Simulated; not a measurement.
# WS2 (model structure): second-harmonic generation and kin

How strongly does WS2 (model structure) double the frequency of light? The cell was made here by substitution or stacking, whether or not such a phase is known.

Main program and level: unnamed code; DFT, PBE, plane-wave PAW, default files, scalar-relativistic, independent-particle optical response without local fields.

### Step 1. The structure

The cell holds 3 atoms: 1 W and 2 S. Its edges and angles: a = 3.232 Å, b = 3.232 Å, c = 30.184 Å, α = 90.0°, β = 90.0°, γ = 120.0°. All Mo replaced by W in a single layer of MoS2. Vacuum lies along c. The height across the vacuum is the one that the program set for its solve, not the one typed.

### Step 2. Relaxation

The structure was built or cut out here, so it is relaxed before any spectrum is computed.

This step: DFT, PBE, plane-wave PAW, default files, scalar-relativistic, relaxation.

Contents of input.yaml:

```yaml
crystal:
  lattice:
    - [3.23168352, 0.0, 0.0]
    - [-1.61584176, 2.79872002, 0.0]
    - [0.0, 0.0, 19.130296]
  atoms:
    - { symbol: W, position: [0.0, 0.0, 0.5] }
    - { symbol: S, position: [0.66666667, 0.33333333, 0.41656653] }
    - { symbol: S, position: [0.66666667, 0.33333333, 0.58343347] }
  periodic: [true, true, false]
kpoints:
  mp_grid: { grid: [9, 9, 1] }
scf:
  occupations: { method: fermi_dirac, width: 0.05 }
hamiltonian:
  xc: pbe
  pseudopotentials: { kind: paw }
output:
  forces: true
  stress: true
relax:
  f_tol: 0.02
  max_steps: 50
  cell: {}
```

Command:

```sh
$ dft run input.yaml --threads 4 --pin off --max-ram 8192MiB --backend cpu --events-out ev --progress --plain --runs-dir out
```

Numbers of over 12 decimals in the logs are rounded to 6 here.

The program printed:

```text
[...]
F+E_penalty+E_count = -12191.43681485 eV   max|allowed force component| = 2.111e-4 eV/Å   (the final SCF, on the basis selected at the relaxed cell)
  cell:  # Å, volume = 265.5690 Å³
    - [3.187366, 0.0, 0.0]
    - [-1.593683, 2.760339, 0.0]
    - [0.0, 0.0, 30.184428]
  atoms:
    - { symbol: W, position: [-2.0559685794388204e-17, 3.7007434429898756e-17, 0.316890] }
    - { symbol: S, position: [0.666667, 0.333333, 0.264837] }
    - { symbol: S, position: [0.666667, 0.333333, 0.368943] }
[key lines of the parts left out:]
SCF converged after 6 iterations
Free energy (F): -12191.436815 eV
Fermi energy:    -4.807111 eV
P = ½ c Tr σ = 0.0007 N/m
```

It took 8.1 s on 4 threads of Arm Neoverse V2, shared host; peak memory 0.49 GiB.

With the open boundary the program solves in a cell lengthened to 30.2 Å along the normal; volumes below are of that cell.

The steps of the relaxation:

```csv
step,energy less that of the first step (eV),largest force component (eV/Å),volume (Å³)
1,0.0000,0.7353,273.01
2,-0.0398,0.4198,265.46
3,-0.0478,0.0745,264.43
4,-0.0485,0.0038,265.73
5,-0.0485,0.0001,265.57
6*,-0.0483,0.0002,265.57
```

Relaxation steps marked * repeat the geometry before them on a plane-wave basis chosen anew for their cell, so energy and pressure can jump there.

Forces are held to the 12 operations that the run works with; a distortion that breaks them can't arise in this run.

| cell as run | before | after | change |
| --- | --- | --- | --- |
| a (Å) | 3.232 | 3.187 | -1.4 % |
| b (Å) | 3.232 | 3.187 | -1.4 % |

The atoms that moved most (Å, along periodic axes as changes of fractional coordinates times the final cell, across vacuum about the mean position):

```
atom     dx     dy      dz  length
  S2  0.000  0.000   0.025   0.025
  S3  0.000  0.000  -0.025   0.025
```

Final coordinates:

```xyz
3
Lattice="3.1874 0.0000 0.0000 -1.5937 2.7603 0.0000 0.0000 0.0000 30.1844" Properties=species:S:1:pos:R:3
W     0.0000    0.0000    9.5651
S     1.5937    0.9201    7.9939
S     1.5937    0.9201   11.1363
```

The relaxation ends with a largest force component of 2.1e-4 eV/Å.

### Step 3. Ground state and bands

The self-consistent density comes first; it also tells whether there is a gap, which decides the occupations and the need for a Drude term.

This step: DFT, PBE, plane-wave PAW, default files, scalar-relativistic, ground state.

Contents of input.yaml:

```yaml
crystal:
  lattice:
    - [3.1873655038, 0.0, 0.0]
    - [-1.5936827519, 2.7603394975, 0.0]
    - [0.0, 0.0, 18.14]
  atoms:
    - { symbol: W, position: [0.0, 0.0, 0.5] }
    - { symbol: S, position: [0.6666666667, 0.3333333333, 0.413384777] }
    - { symbol: S, position: [0.6666666667, 0.3333333333, 0.586615223] }
kpoints:
  mp_grid: { grid: [10, 10, 1] }
  band_path:
    path:
      - [0.0, 0.0, 0.0]
      - [0.5, 0.0, 0.0]
      - [0.33333333, 0.33333333, 0.0]
      - [0.0, 0.0, 0.0]
    npoints: 20
scf:
  occupations: { method: fermi_dirac, width: 0.05 }
  n_extra_bands: 7
hamiltonian:
  xc: pbe
  pseudopotentials: { kind: paw }
output:
  forces: true
  stress: true
  populations: true
  write_bands: true
  write_density: true
  write_potential: true
  elf: true
  volumetric_format: npy
```

The program printed:

```text
[...]
Crystal: 3 atoms, lattice volume = 159.600 Å³
Basis set: ecut = 420 eV, 3145 PW (Γ), exchange–correlation on 48×48×250 points (8 copies of the dense FFT grid, shifted against one another)
Bands: 20, of which v1, the nominal top of the filled ones, is band 13 counted from 1 (12 counted from 0)
[...]
k-points: 14 of 100 (time reversal used)
[...]
SCF 1 converged in 8 iterations: F = -12191.437062 eV  dr2 = 3.56e-10
[...]
SCF converged after 8 iterations
[...]
Free energy (F): -12191.437062 eV
[...]
Fermi energy:    0.845385 eV
[...]
```

It took 3.8 s on 4 threads; peak memory 0.44 GiB; 13 s of CPU time.

This step gave:

```
free energy                  : -12191.4371 eV
Fermi energy                 : 0.8454 eV
gap by band count            : 2.043 eV
electrons                    : 26
symmetry operations          : 12
gap on the k-mesh            : 2.043 eV
gap on the path              : 1.810 eV
least direct gap on the path : 1.810 eV
```

There is a gap, 1.81 eV on the path.

### Step 4. Spectrum

The spectrum is a sum over vertical transitions between filled and empty bands at the fixed density, so many empty bands are needed.

This step: DFT, PBE, plane-wave PAW, default files, scalar-relativistic, independent-particle optical response without local fields.

input.yaml, the sections that differ from step 3:

```yaml
kpoints:
  mp_grid: { grid: [10, 10, 1] }
scf:
  occupations: { method: fixed }
output:
  optics:
    e_range: [0, 20]
    de: 0.05
    sigma: 0.05
    nscf_kmesh: { grid: [18, 18, 1] }
    bands: { spectra_wanted_up_to: 20 }
# crystal, hamiltonian: as in step 3
```

The program printed:

```text
[...]
Crystal: 3 atoms, lattice volume = 159.600 Å³
Basis set: ecut = 420 eV, 3145 PW (Γ)
Bands: 17, of which v1, the nominal top of the filled ones, is band 13 counted from 1 (12 counted from 0)
Symmetry: 12 space group operations
[...]
k-points: 14 of 100 (time reversal used)
[...]
SCF iter   1: F=—  HF=-12191.431200 eV  |F-HF|=—  |Δ(HF+E_count)|=         —  Δρ=3.30e-3  dr2=2.13e-2  ethr=1.77e-3  ⟨swp⟩=6.1  Hψ=1263  notcnv=0  defer=22
[...]
SCF iter   9: F=-12191.437263 eV  HF=-12191.437263 eV  |F-HF|=1.82e-12  |Δ(HF+E_count)|=  3.06e-10  Δρ=6.06e-8  dr2=8.42e-12  ethr=1.00e-12  ⟨swp⟩=6.1  Hψ=1360  notcnv=0
SCF 1 converged in 9 iterations: F = -12191.437263 eV  dr2 = 8.42e-12
[...]
NSCF: frozen V_eff on 37 k-points
[...]
output.optics: what the bands over the 67 summed would add to eps1, eps2 and the energy-loss function is held between a lower and an upper bound (7 Lanczos steps). eps1, eps2 and their loss function (loss_summed_bands) are given on every row as the summed bands alone make them. Along an axis, on a row where the two bounds hold the loss function to about 1 % of the greater of itself and 0.5 % of |1/eps|, its cell (loss_completed) is given, with the completed eps1 and eps2 that it is formed of (a cell that is left empty reads nan in the table and null in the record). The two bounds hold it so along every axis on all 401 rows up to 20.000 eV. [rest of the remark cut]
SCF converged after 9 iterations
Free energy (F): -12191.437263 eV
[...]
Internal energy: -12191.437263 eV  (E = F + TS)
E sigma→0 (E₀):  -12191.437263 eV
Fermi energy:    -0.148027 eV
[...]
--- Band table (eV; the first three rows and the last of 14) ---
  k-point 0: bands = [... 9 lower, -2.2072, -1.7250, -1.7250, -0.1480, 2.7635, 2.7635, 2.9122, 2.9122]
  k-point 1: bands = [... 9 lower, -2.7310, -1.9740, -1.4908, -0.2379, 2.5469, 2.6432, 2.7720, 3.0588]
  k-point 2: bands = [... 9 lower, -2.5066, -2.3721, -1.5885, -0.6513, 2.1791, 2.5107, 2.7862, 3.6728]
  k-point 13: bands = [... 9 lower, -3.9196, -3.4096, -2.3754, -0.2616, 1.8951, 3.2681, 3.7382, 5.2740]
```

The job ended after 28 s (4 threads; peak memory 0.99 GiB).

The column dr2 measures how far the density is from self-consistency, as an energy; F and HF (Harris–Foulkes) agree once it is small.

Numbers from this step:

- static polarisability along x: 6.589 Å
- onset (0.5 % absorbance, or the direct gap if higher): 1.810 eV
- strongest absorbance peak: 3.040 eV
- peak absorbance: 27.84 %
- least direct gap on the mesh: 1.810 eV
- bands summed: 67
- spectra valid up to: 26.98 eV
- program's estimate of the k-sum error in Im epsilon: 0.12 %
- electrons in the f-sum: 21.86

The absorbance of the free sheet, E ∥ x or y has structure finer than the step of the table below, so its rows give means over 0.5 eV, whole bins alone (the curve runs from 0 to 20 eV). Peaks (eV: height): 3.05: 27.7, 4.10: 20.6, 4.50: 19.1, 5.70: 19.7, 6.60: 20.2, 7.35: 19.1, 11.35: 17.0.

Table of absorbance of the free sheet, E ∥ x or y by photon energy; means over each step:

```csv
photon energy (eV),"absorbance of the free sheet, E ∥ x or y (%)"
1.0,0
1.5,0.0105
2.0,3.73
2.5,7.00
3.0,20.6
3.5,12.5
4.0,14.5
4.5,16.7
5.0,16.2
5.5,15.8
6.0,14.7
6.5,15.7
7.0,14.3
7.5,12.2
8.0,9.64
8.5,11.6
9.0,8.70
9.5,10.6
10.0,12.7
10.5,11.7
11.0,13.6
11.5,12.9
12.0,11.5
12.5,10.8
13.0,11.0
13.5,8.32
14.0,8.94
14.5,6.92
15.0,6.88
15.5,5.81
16.0,6.62
16.5,4.62
17.0,3.82
17.5,3.82
18.0,3.36
18.5,2.59
19.0,2.06
19.5,1.66
```

### Step 5. Second-order susceptibility

The static χ(2) follows from first-order wave functions by the 2n+1 theorem, local fields included.

This step: DFT, PBE, plane-wave PAW, default files, scalar-relativistic, static second-order response by perturbation theory.

input.yaml, the sections that differ from step 4:

```yaml
crystal:
  lattice:
    - [3.1873655038, 0.0, 0.0]
    - [-1.5936827519, 2.7603394975, 0.0]
    - [0.0, 0.0, 18.14]
  atoms:
    - { symbol: W, position: [0.0, 0.0, 0.5] }
    - { symbol: S, position: [0.6666666667, 0.3333333333, 0.413384777] }
    - { symbol: S, position: [0.6666666667, 0.3333333333, 0.586615223] }
  periodic: [true, true, false]
dielectric:
  raman: true
# kpoints, scf, hamiltonian: as in step 4
# output: removed
```

The program printed:

```text
[...]
Crystal: 3 atoms, lattice volume = 264.692 Å³
Basis set: ecut = 420 eV, 5249 PW (Γ), exchange–correlation on 48×48×432 points (8 copies of the dense FFT grid, shifted against one another)
Bands: 17, of which v1, the nominal top of the filled ones, is band 13 counted from 1 (12 counted from 0)
[...]
k-points: 31 of 100 (irreducible under 2 space group operations, time reversal used)
[...]
SCF 1 converged in 9 iterations: F = -12191.437060 eV  dr2 = 5.69e-12
[...]
DFPT response loops at Γ: preconditioner auto → none (the input reference at scf.mixing.eps_inf says where Resta's filter doesn't serve); β = 0.50; Broyden in place of MSR1
[...]
Bands: 14, of which v1, the nominal top of the filled ones, is band 13 counted from 1 (12 counted from 0)
k-points: 171
[...]
SCF 1 converged in 6 iterations: F = -12191.430265 eV  dr2 = 1.34e-11
[...]
SCF converged after 9 iterations
Free energy (F): -12191.437060 eV
[...]
Fermi energy:    -5.756962 eV
[...]
ε∞ (high-frequency dielectric tensor):
[...]
α∞ (the layer's polarisability for a field applied outside it; Å, Gaussian; ε∞ is over the cell's 30.085 Å):
[...]
solved inside a basis spanned on kpoints, on 18×18×2 k-points transformed towards the longest dipole: ε∞ is read to err by 1.1e-2, Z* by 1.5e-2 e (field_mesh: kpoints solves on kpoints); Z* is corrected for what the basis lacks
[...]
```

The job ended after 7.2 min (4 threads; peak memory 2.5 GiB).

This step gave:

- largest chi(2) component at low energy: 19.84 nm pm/V

Static second-order susceptibility; symmetry ties some of these components together, cell value times cell height. Chi2, by row:

```
component  χ(2) (nm·pm/V)
      xxy          -19.84
      yyy           19.84
```

### Step 6. Outcome

| Quantity | Value |
| --- | --- |
| gap on the path | 1.81 eV |
| least direct gap on the path | 1.81 eV |
| static polarisability along x | 6.59 Å |
| onset (0.5 % absorbance, or the direct gap if higher) | 1.81 eV |
| strongest absorbance peak | 3.04 eV |
| peak absorbance | 27.8 % |
| largest chi(2) component at low energy (second-order susceptibility) | 19.8 nm pm/V |

The largest component at low energy is 19.8 nm pm/V. In the base spectrum excitons and phonon-assisted transitions are missing, and so are local fields; PBE gaps are as a rule too small, which pulls the onset down and the polarisability up. In the base run ε includes the program's bounded estimate of what the bands above those summed add. Spin-orbit coupling is left out although heavy atoms are present. In the base run the cell is 18.1 Å high, and the in-plane polarisability is (ε − 1) times that height over 4π; a run in another cell uses its own height.

[Logs are printed without paths, hosts, clocks, repeated set-up lines and the standing remarks that a program may print on its own settings, such as how far it seeks lower states.]

[Hosts, paths, dates, database ids (printed as entryN), source tags and the programs' standing remarks are cut or masked in the printed files.]
